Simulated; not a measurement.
# NaBi (P4/mmm): coupling and resistivity by level of theory

How much do the functional and the lattice constant change phonon scattering in NaBi (P4/mmm)? The first relaxation steps of the session are not shown, so no cell shown is the starting entry, unless a step says so.

Program: an electronic-structure code. Level of theory: DFT PBEsol, scalar-relativistic, plane waves, PAW; PAW set soft_1, in the first sound run; inputs show where later runs differ. Results are calculated unless marked as measured.

Experimental background.

For NaBi (polycrystalline, slight decomposition to Bi possible), “Superconducting properties and electronic structure of NaBi” (2014, arxiv:1403.3869) gives, by low-temperature heat capacity fit: Sommerfeld coefficient γ (electronic specific heat coefficient, normal state in 500 Oe, per …) 3.4 ± 0.1 mJ/(mol K²).

### Step 1. The cell after earlier relaxation steps

It takes space group P4/mmm (No. 123, tetragonal). Conventional cell: a = 3.382 Å, b = 3.382 Å, c = 4.842 Å, α = 90.00°, β = 90.00°, γ = 90.00°. Nearest to Na lie 4 Na at 3.38 Å and 8 Bi at 3.40 Å. Nearest to Bi lie 4 Bi at 3.38 Å and 8 Na at 3.40 Å. Farther neighbours are not listed.

Structure file:

```cif
data_structure
_symmetry_space_group_name_H-M 'P4/mmm'
_symmetry_Int_Tables_number 123
_cell_length_a 3.3819
_cell_length_b 3.3819
_cell_length_c 4.8416
_cell_angle_alpha 90.000
_cell_angle_beta 90.000
_cell_angle_gamma 90.000
_cell_volume 55.38
loop_
_atom_site_label
_atom_site_type_symbol
_atom_site_symmetry_multiplicity
_atom_site_Wyckoff_symbol
_atom_site_fract_x
_atom_site_fract_y
_atom_site_fract_z
_atom_site_occupancy
Na1 Na 1 d 0.50000 0.50000 0.50000 1
Bi1 Bi 1 a 0.00000 0.00000 0.00000 1
```

### Step 2. Relaxing tightly for phonons

Phonons are second derivatives about the minimum, so the remaining forces must be small: the thresholds are tightened. Earlier relaxation steps are not shown.

Input file input.yaml:

```yaml
crystal:
  lattice:
    - [3.3819289165, 0.0, 0.0]
    - [0.0, 3.3819289165, 0.0]
    - [0.0, 0.0, 4.8416274914]
  atoms:
    - { symbol: Na, position: [0.5, 0.5, 0.5] }
    - { symbol: Bi, position: [0.0, 0.0, 0.0] }
kpoints:
  mp_grid: { grid: [8, 8, 6] }
hamiltonian:
  xc: pbesol
  pseudopotentials: { kind: paw, paw: { folder: soft_1 }, xc_functional: pbe }
scf:
  occupations: { method: methfessel_paxton, width: 0.2 }
output:
  forces: true
  stress: true
  eigenvalues: true
relax:
  adjacent_minimum: "off"
  f_tol: 0.001
  max_steps: 60
  cell: { stress_tol: 0.01 }
```

Launch:

```sh
$ dft run input.yaml --threads 16 --pin off --max-ram 92160MiB --backend cuda --events-out ev --progress --plain --runs-dir out --max-vram 78GiB
```

Numbers of over 12 decimals in the logs are rounded to 6 here.

Output:

```text
[the first part of the log is left out]
  E_xc         = -186.689922
  E_vxc        = -177.966348  (∫ρ·V_xc dr)
  E_paw        = -10793.613868  (= ΣΔE_a)
  E_vpaw       = -394.378178  (= ΣTr[D̂ρ^β])
  E_aug_tail   = 0.000220  (compensation charges beyond the density's cutoff)
  E_ewald      = -2040.017617
  E_core_change = 0.144488  (= ΣΔE_core)
  E_smearing   = -0.001322  (= −TS)
  E_closure    = -0.000000  (closes the sum)
  Σ components = -13720.983757   (vs F -13720.983757, Δ=0.00e0)
--- Forces (eV/Å), atoms counted from 1 ---
  atom   1  Na     0.00000000     0.00000000     0.00000000
  atom   2  Bi     0.00000000     0.00000000     0.00000000
  max |Σ_I F_I| component: 1.04e-28 eV/Å
--- Stress (GPa, compression-positive) ---
       -0.000935       0.000000       0.000000
        0.000000      -0.000935       0.000000
        0.000000       0.000000      -0.004035
  P = ⅓ Tr σ = -0.0020 GPa (-0.020 kbar)
--- Band table (eV; the first three rows and the last of 60) ---
  k-point 0: bands = ["-44.3672", "-16.4481", "-16.4371", "-16.4371", "-14.8150", "-14.6123", "-14.5968", "-14.5518", "-14.5518", "-4.2142", "5.7758", "8.2705", "10.8461", "10.8461", "14.1254", "14.6371"]
  k-point 1: bands = ["-44.3672", "-16.4489", "-16.4373", "-16.4373", "-14.8149", "-14.6112", "-14.5968", "-14.5516", "-14.5516", "-4.1681", "4.9082", "9.6067", "10.8880", "10.8880", "14.2258", "14.7808"]
  k-point 2: bands = ["-44.3671", "-16.4506", "-16.4377", "-16.4377", "-14.8149", "-14.6092", "-14.5968", "-14.5513", "-14.5513", "-4.0715", "3.9098", "10.9757", "10.9757", "11.9977", "14.4502", "15.2120"]
  k-point 59: bands = ["-44.3620", "-16.4863", "-16.4863", "-16.4387", "-14.7248", "-14.6098", "-14.6098", "-14.5042", "-14.4922", "-0.8933", "5.4345", "5.4345", "7.6234", "10.8424", "11.3897", "11.3897"]
--- Relaxed structure (2 steps of the walk, 2 accepted, 1 SCFs on fresh bases) ---
  F+E_penalty+E_count = -13720.98375651 eV   max|allowed force component| = 4.891e-29 eV/Å   (the final SCF, on the basis selected at the relaxed cell)
  cell:  # Å, volume = 55.3639 Å³
    - [3.381733, 0, 0.0]
    - [0, 3.381733, 0.0]
    - [0.0, 0.0, 4.841148]
  atoms:
    - { symbol: Na, position: [0.5, 0.5, 0.500000] }
    - { symbol: Bi, position: [0.0, 0, 0.0] }
```

Wall time 2.1 s (1 × NVIDIA GB200 with 16 threads of Arm Neoverse V2, shared host); peak memory 1.1 GiB.

Little changed from the start: no atom moved by 0.005 Å and no cell edge by 0.1 %.

This step gave:

* pressure: -0.001968 GPa
* volume per atom: 27.68 Å³/atom
* metallic on mesh: yes
* gap on the k-mesh: 0 eV

The largest force is now zero by symmetry and the largest stress component 0.0040 GPa.

### Step 3. Tight relaxation (LDA, PAW)

The cell is relaxed at this level, with tight thresholds.

This step: DFT LDA, scalar-relativistic, plane waves, PAW; PAW set soft_1.

input.yaml, as its differences from that of step 2:

```diff
@@ -11,3 +11,3 @@
 hamiltonian:
-  xc: pbesol
+  xc: lda
   pseudopotentials: { kind: paw, paw: { folder: soft_1 }, xc_functional: pbe }
```

Total energies of two functionals don't compare.

Output:

```text
[the first part of the log is left out]
  E_xc         = -187.212361
  E_vxc        = -179.094300  (∫ρ·V_xc dr)
  E_paw        = -10627.795488  (= ΣΔE_a)
  E_vpaw       = -397.903689  (= ΣTr[D̂ρ^β])
  E_aug_tail   = 0.000249  (compensation charges beyond the density's cutoff)
  E_ewald      = -2071.372231
  E_core_change = 0.136069  (= ΣΔE_core)
  E_smearing   = -0.000692  (= −TS)
  E_closure    = 0.000000  (closes the sum)
  Σ components = -13555.150571   (vs F -13555.150571, Δ=0.00e0)
[...]
--- Stress (GPa, compression-positive) ---
        0.001129       0.000000       0.000000
        0.000000       0.001129       0.000000
        0.000000       0.000000      -0.001424
  P = ⅓ Tr σ = 0.0003 GPa (0.003 kbar)
--- Band table (eV; the first three rows and the last of 60) ---
[...]
--- Relaxed structure (5 steps of the walk, 5 accepted, 1 SCFs on fresh bases) ---
[...]
cell:  # Å, volume = 52.9371 Å³
    - [3.345131, 0, 0.0]
    - [0, 3.345131, 0.0]
    - [0.0, 0.0, 4.730792]
  atoms:
    - { symbol: Na, position: [0.5, 0.5, 0.5] }
    - { symbol: Bi, position: [0, 0, 0.0] }
```

The job ended after 3.4 s (1 × NVIDIA GB200 with 16 threads; peak memory 1.1 GiB).

Step by step:

```tsv
step	energy less that of the first step (eV)	largest force component (eV/Å)	pressure (GPa)	volume (Å³)
1	0.0000	0.0000	-1.44	55.38
2	-0.0107	0.0000	-0.30	53.48
3	-0.0116	0.0000	0.03	52.93
4	-0.0117	0.0000	0.02	52.92
5	-0.0117	0.0000	0.00	52.94
6	-0.0116	0.0000	0.00	52.94
```

The log counts 1 steps on a newly chosen plane-wave basis, not all of them marked here; energy and pressure can jump at such steps.

```tsv
conventional cell, symmetrised	before	after	change
a (Å)	3.382	3.345	-1.1 %
b (Å)	3.382	3.345	-1.1 %
c (Å)	4.842	4.731	-2.3 %
volume (Å³/atom)	27.69	26.47	-4.4 %
```

Final coordinates:

```xyz
2
Lattice="3.3451 0.0000 0.0000 0.0000 3.3451 0.0000 0.0000 0.0000 4.7308" Properties=species:S:1:pos:R:3 pbc="T T T"
Na    1.6726    1.6726    2.3654
Bi    0.0000    0.0000    0.0000
```

Numbers from this step:

* pressure: 2.78e-4 GPa
* volume per atom: 26.47 Å³/atom

The largest force is now zero by symmetry and the largest stress component 0.0014 GPa, small enough for phonons.

### Step 4. Electron–phonon run: LDA at its own relaxed cell

The functional sets the lattice constant, the bands and the force constants.

Input file input.yaml:

```yaml
crystal:
  lattice:
    - [3.3451308001, 0.0, 0.0]
    - [0.0, 3.3451308001, 0.0]
    - [0.0, 0.0, 4.7307917526]
  atoms:
    - { symbol: Na, position: [0.5, 0.5, 0.5] }
    - { symbol: Bi, position: [0.0, 0.0, 0.0] }
kpoints:
  mp_grid: { grid: [12, 12, 9] }
hamiltonian:
  xc: lda
  pseudopotentials: { kind: paw, paw: { folder: soft_1 }, xc_functional: pbe }
scf:
  occupations: { method: methfessel_paxton, width: 0.2 }
output:
  eigenvalues: true
phonons:
  method: dfpt
  qmesh: [4, 4, 3]
  temperatures: { t_max: 1000, t_step: 50 }
  qpath:
    path:
      - [[0.0, 0.0, 0.0], [0.0, 0.5, 0.0], [0.5, 0.5, 0.0], [0.0, 0.0, 0.0], [0.0, 0.0, 0.5], [0.0, 0.5, 0.5], [0.5, 0.5, 0.5], [0.0, 0.0, 0.5]]
      - [[0.0, 0.5, 0.0], [0.0, 0.5, 0.5]]
    npoints: 6
  electrical_resistivity:
    mesh: [16, 16, 12]
    temperatures: [20.0, 50.0, 80.0, 100.0, 150.0, 200.0, 273.0, 300.0, 400.0, 500.0, 600.0, 800.0]
  superconductivity: { mesh: [16, 16, 12], eliashberg_equations: false }
```

Output:

```text
[the first part of the log is left out]
  E_ewald      = -2071.372231
  E_core_change = 0.136069  (= ΣΔE_core)
  E_smearing   = 0.000497  (= −TS)
  E_closure    = 0.000000  (closes the sum)
  Σ components = -13555.143230   (vs F -13555.143230, Δ=0.00e0)
--- Band table (eV; the first three rows and the last of 140) ---
  k-point 0: bands = ["-43.7439", "-16.2569", "-16.2336", "-16.2336", "-14.4874", "-14.2548", "-14.2425", "-14.1864", "-14.1864", "-4.1039", "6.1252", "8.7241", "11.2175", "11.2175", "14.6354", "15.0655"]
  k-point 1: bands = ["-43.7439", "-16.2574", "-16.2337", "-16.2337", "-14.4873", "-14.2542", "-14.2425", "-14.1863", "-14.1863", "-4.0791", "5.6151", "9.4496", "11.2390", "11.2390", "14.6864", "15.1313"]
  k-point 2: bands = ["-43.7439", "-16.2587", "-16.2340", "-16.2340", "-14.4873", "-14.2526", "-14.2425", "-14.1861", "-14.1861", "-4.0147", "4.7870", "10.9249", "11.2948", "11.2948", "14.8271", "15.3290"]
  k-point 139: bands = ["-43.7376", "-16.2892", "-16.2892", "-16.2467", "-14.3869", "-14.2516", "-14.2516", "-14.1402", "-14.1185", "-0.5932", "5.6586", "5.6586", "7.9661", "11.1900", "11.8217", "11.8217"]
--- Phonons (Γ-DFPT): 4 representative perturbations + reference (Σ response iterations 24) ---
  ASR residual: 5.724e-5 → 0.000e0 eV/Å²; symmetrization residual: 6.814e-12 eV/Å²
  ASR residual per site (eV/Å²): 5.72e-5 1.01e-5
  Γ frequencies (cm⁻¹): 0.00 0.00 0.00 106.94 106.94 169.61
--- Phonons (arbitrary-q DFPT): 12 irreducible q on the 4×4×3 mesh ---
  q = [0.0000, 0.0000, 0.0000] (star 1, of the zone-centre solve; hermiticity 5.19e-14, symmetrization 3.11e-12): -0.00 -0.00 0.00 106.94 106.94 169.61
  q = [0.0000, 0.0000, 0.3333] (star 2, 4 solved perturbations in 693 linear systems a pass and spin channel, the states on 252 of 1296 k-point pairs; hermiticity 3.12e-11, symmetrization 1.38e-11): 27.49 27.49 53.16 101.24 101.24 165.89
  q = [0.0000, 0.2500, 0.0000] (star 4, 6 solved perturbations in 1260 linear systems a pass and spin channel, the states on 420 of 1296 k-point pairs; hermiticity 3.85e-13, symmetrization 8.10e-14): 29.40 36.26 67.29 99.82 141.72 161.65
  q = [0.0000, 0.2500, 0.3333] (star 8, 6 solved perturbations in 2268 linear systems a pass and spin channel, the states on 756 of 1296 k-point pairs; hermiticity 3.42e-13, symmetrization 1.25e-13): 38.89 48.22 62.08 96.57 141.25 162.72
  q = [0.0000, -0.5000, 0.0000] (star 2, 6 solved perturbations in 735 linear systems a pass and spin channel, the states on 245 of 1296 k-point pairs; hermiticity 2.12e-13, symmetrization 7.41e-14): 42.91 50.26 60.06 90.47 149.99 173.56
  q = [0.0000, -0.5000, 0.3333] (star 4, 6 solved perturbations in 1323 linear systems a pass and spin channel, the states on 441 of 1296 k-point pairs; hermiticity 1.93e-13, symmetrization 3.40e-13): 46.04 52.57 53.79 91.21 158.37 172.94
  q = [0.2500, 0.2500, 0.0000] (star 4, 4 solved perturbations in 1110 linear systems a pass and spin channel, the states on 390 of 1296 k-point pairs; hermiticity 2.37e-11, symmetrization 1.38e-12): 50.23 60.74 73.25 138.84 139.57 156.59
  q = [0.2500, 0.2500, 0.3333] (star 8, 4 solved perturbations in 1998 linear systems a pass and spin channel, the states on 702 of 1296 k-point pairs; hermiticity 5.91e-13, symmetrization 2.12e-12): 54.98 62.83 67.30 135.99 140.17 158.80
  q = [0.2500, -0.5000, 0.0000] (star 4, 6 solved perturbations in 1260 linear systems a pass and spin channel, the states on 420 of 1296 k-point pairs; hermiticity 4.62e-13, symmetrization 2.54e-13): 18.80 60.40 63.21 132.71 149.17 170.07
  q = [0.2500, -0.5000, 0.3333] (star 8, 6 solved perturbations in 2268 linear systems a pass and spin channel, the states on 756 of 1296 k-point pairs; hermiticity 2.88e-13, symmetrization 1.16e-13): 5.91 55.66 66.91 131.57 152.19 168.55
  q = [-0.5000, -0.5000, 0.0000] (star 1, 4 solved perturbations in 385 linear systems a pass and spin channel, the states on 140 of 1296 k-point pairs; hermiticity 1.72e-11, symmetrization 3.08e-12): 52.19 52.19 62.15 148.11 164.47 164.47
  q = [-0.5000, -0.5000, 0.3333] (star 2, 4 solved perturbations in 693 linear systems a pass and spin channel, the states on 252 of 1296 k-point pairs; hermiticity 3.58e-12, symmetrization 8.09e-12): 56.12 56.12 63.23 146.59 162.85 162.85
  sum rule: each row above includes the acoustic sum rule's correction from the zone centre's row sums; it moved no ω² by more than (0.82 cm⁻¹)²
  mesh force constants: q→R imaginary residual 1.14e-47; ASR residual 5.724e-5 → 0.000e0 eV/Å²; symmetrization residual 8.882e-16 eV/Å²
  interpolated dispersion: 50 rows × 6 modes
  density of states and harmonic sums: on the 20×20×15 q-mesh, interpolated from the force constants of a 4×4×3 supercell (no non-analytic term)
  largest difference from the sums on the solved wave vectors: F 9.74e-3 eV, S 1.98e-5 and C_V 5.11e-6 eV/K
  zero-point energy: 0.036138 eV/cell   skipped modes (ω ≤ 0): 5, of them read as no rigid motion or as one in doubt: 2 (2.667e-3 modes/cell left out, lowest -8.43 cm⁻¹)   left out of the sums: 5.28e-4 of the cell's modes: C_V's classical limit lies that fraction below 3 k_B per atom; for a crystal, a wire or a layer, F and S can be off by more, and a phonons.interpolated_qmesh denser along its periods is the remedy for the sampling
```

The job ended after 17 s (1 × NVIDIA GB200 with 16 threads; peak memory 3 GiB).

The run ended with an error.

The program's message: “electrical resistivity: the phonon self-energy gives or leaves a mode of imaginary frequency on the scattering mesh, on its own coarse k mesh or nearer the zone's centre than that mesh's first points: …”

The self-energy step leaves a mode imaginary somewhere between the solved wavevectors, and the run stops; that can be an artefact of the interpolation at long waves.

### Step 5. Electron–phonon run: LDA at its own relaxed cell, phonons by Fourier interpolation alone

The run is repeated with Fourier-interpolated phonons, which need no self-energy step.

input.yaml, as its differences from that of step 4:

```diff
@@ -30 +30,2 @@
   superconductivity: { mesh: [16, 16, 12], eliashberg_equations: false }
+  electron_occupations: "off"
```

Output:

```text
[the first part of the log is left out]
  E_ewald      = -2071.372231
  E_core_change = 0.136069  (= ΣΔE_core)
  E_smearing   = 0.000497  (= −TS)
  E_closure    = 0.000000  (closes the sum)
  Σ components = -13555.143230   (vs F -13555.143230, Δ=0.00e0)
--- Band table (eV; the first three rows and the last of 140) ---
  k-point 0: bands = ["-43.7439", "-16.2569", "-16.2336", "-16.2336", "-14.4874", "-14.2548", "-14.2425", "-14.1864", "-14.1864", "-4.1039", "6.1252", "8.7241", "11.2175", "11.2175", "14.6354", "15.0655"]
  k-point 1: bands = ["-43.7439", "-16.2574", "-16.2337", "-16.2337", "-14.4873", "-14.2542", "-14.2425", "-14.1863", "-14.1863", "-4.0791", "5.6151", "9.4496", "11.2390", "11.2390", "14.6864", "15.1313"]
  k-point 2: bands = ["-43.7439", "-16.2587", "-16.2340", "-16.2340", "-14.4873", "-14.2526", "-14.2425", "-14.1861", "-14.1861", "-4.0147", "4.7870", "10.9249", "11.2948", "11.2948", "14.8271", "15.3290"]
  k-point 139: bands = ["-43.7376", "-16.2892", "-16.2892", "-16.2467", "-14.3869", "-14.2516", "-14.2516", "-14.1402", "-14.1185", "-0.5932", "5.6586", "5.6586", "7.9661", "11.1900", "11.8217", "11.8217"]
--- Phonons (Γ-DFPT): 4 representative perturbations + reference (Σ response iterations 24) ---
  ASR residual: 5.724e-5 → 0.000e0 eV/Å²; symmetrization residual: 6.814e-12 eV/Å²
  ASR residual per site (eV/Å²): 5.72e-5 1.01e-5
  Γ frequencies (cm⁻¹): 0.00 0.00 0.00 106.94 106.94 169.61
--- Phonons (arbitrary-q DFPT): 12 irreducible q on the 4×4×3 mesh ---
  q = [0.0000, 0.0000, 0.0000] (star 1, of the zone-centre solve; hermiticity 5.19e-14, symmetrization 3.11e-12): -0.00 -0.00 0.00 106.94 106.94 169.61
  q = [0.0000, 0.0000, 0.3333] (star 2, 4 solved perturbations in 693 linear systems a pass and spin channel, the states on 252 of 1296 k-point pairs; hermiticity 3.12e-11, symmetrization 1.38e-11): 27.49 27.49 53.16 101.24 101.24 165.89
  q = [0.0000, 0.2500, 0.0000] (star 4, 6 solved perturbations in 1260 linear systems a pass and spin channel, the states on 420 of 1296 k-point pairs; hermiticity 3.85e-13, symmetrization 8.10e-14): 29.40 36.26 67.29 99.82 141.72 161.65
  q = [0.0000, 0.2500, 0.3333] (star 8, 6 solved perturbations in 2268 linear systems a pass and spin channel, the states on 756 of 1296 k-point pairs; hermiticity 3.42e-13, symmetrization 1.25e-13): 38.89 48.22 62.08 96.57 141.25 162.72
  q = [0.0000, -0.5000, 0.0000] (star 2, 6 solved perturbations in 735 linear systems a pass and spin channel, the states on 245 of 1296 k-point pairs; hermiticity 2.12e-13, symmetrization 7.41e-14): 42.91 50.26 60.06 90.47 149.99 173.56
  q = [0.0000, -0.5000, 0.3333] (star 4, 6 solved perturbations in 1323 linear systems a pass and spin channel, the states on 441 of 1296 k-point pairs; hermiticity 1.93e-13, symmetrization 3.40e-13): 46.04 52.57 53.79 91.21 158.37 172.94
  q = [0.2500, 0.2500, 0.0000] (star 4, 4 solved perturbations in 1110 linear systems a pass and spin channel, the states on 390 of 1296 k-point pairs; hermiticity 2.37e-11, symmetrization 1.38e-12): 50.23 60.74 73.25 138.84 139.57 156.59
  q = [0.2500, 0.2500, 0.3333] (star 8, 4 solved perturbations in 1998 linear systems a pass and spin channel, the states on 702 of 1296 k-point pairs; hermiticity 5.91e-13, symmetrization 2.12e-12): 54.98 62.83 67.30 135.99 140.17 158.80
  q = [0.2500, -0.5000, 0.0000] (star 4, 6 solved perturbations in 1260 linear systems a pass and spin channel, the states on 420 of 1296 k-point pairs; hermiticity 4.62e-13, symmetrization 2.54e-13): 18.80 60.40 63.21 132.71 149.17 170.07
  q = [0.2500, -0.5000, 0.3333] (star 8, 6 solved perturbations in 2268 linear systems a pass and spin channel, the states on 756 of 1296 k-point pairs; hermiticity 2.88e-13, symmetrization 1.16e-13): 5.91 55.66 66.91 131.57 152.19 168.55
  q = [-0.5000, -0.5000, 0.0000] (star 1, 4 solved perturbations in 385 linear systems a pass and spin channel, the states on 140 of 1296 k-point pairs; hermiticity 1.72e-11, symmetrization 3.08e-12): 52.19 52.19 62.15 148.11 164.47 164.47
  q = [-0.5000, -0.5000, 0.3333] (star 2, 4 solved perturbations in 693 linear systems a pass and spin channel, the states on 252 of 1296 k-point pairs; hermiticity 3.58e-12, symmetrization 8.09e-12): 56.12 56.12 63.23 146.59 162.85 162.85
  sum rule: each row above includes the acoustic sum rule's correction from the zone centre's row sums; it moved no ω² by more than (0.82 cm⁻¹)²
  mesh force constants: q→R imaginary residual 1.14e-47; ASR residual 5.724e-5 → 0.000e0 eV/Å²; symmetrization residual 8.882e-16 eV/Å²
  interpolated dispersion: 50 rows × 6 modes
  density of states and harmonic sums: on the 20×20×15 q-mesh, interpolated from the force constants of a 4×4×3 supercell (no non-analytic term)
  largest difference from the sums on the solved wave vectors: F 9.74e-3 eV, S 1.98e-5 and C_V 5.11e-6 eV/K
  zero-point energy: 0.036138 eV/cell   skipped modes (ω ≤ 0): 5, of them read as no rigid motion or as one in doubt: 2 (2.667e-3 modes/cell left out, lowest -8.43 cm⁻¹)   left out of the sums: 5.28e-4 of the cell's modes: C_V's classical limit lies that fraction below 3 k_B per atom; for a crystal, a wire or a layer, F and S can be off by more, and a phonons.interpolated_qmesh denser along its periods is the remedy for the sampling
```

The job ended after 6.7 s (1 × NVIDIA GB200 with 16 threads; peak memory 1.8 GiB).

The run ended with an error.

The program's message: “electrical resistivity: the mode of lowest frequency at the wavevector [0.2500, -0.5000, -0.5000] is imaginary, -8.71 cm⁻¹ (written negative): every mode at the wavevectors of the force constants' own …”

The run stops because a mode is imaginary on the scattering mesh, where no scattering rate is defined; denser k meshes, other smearings and, between solved wavevectors, finer q meshes show whether the instability is real.

(Part 1 of 3 ends here.)

[Logs are printed without paths, hosts, clocks, repeated set-up lines and the standing remarks that a program may print on its own settings, such as how far it seeks lower states.]

[Hosts, paths, dates, database ids (printed as entryN), source tags and the programs' standing remarks are cut or masked in the printed files.]
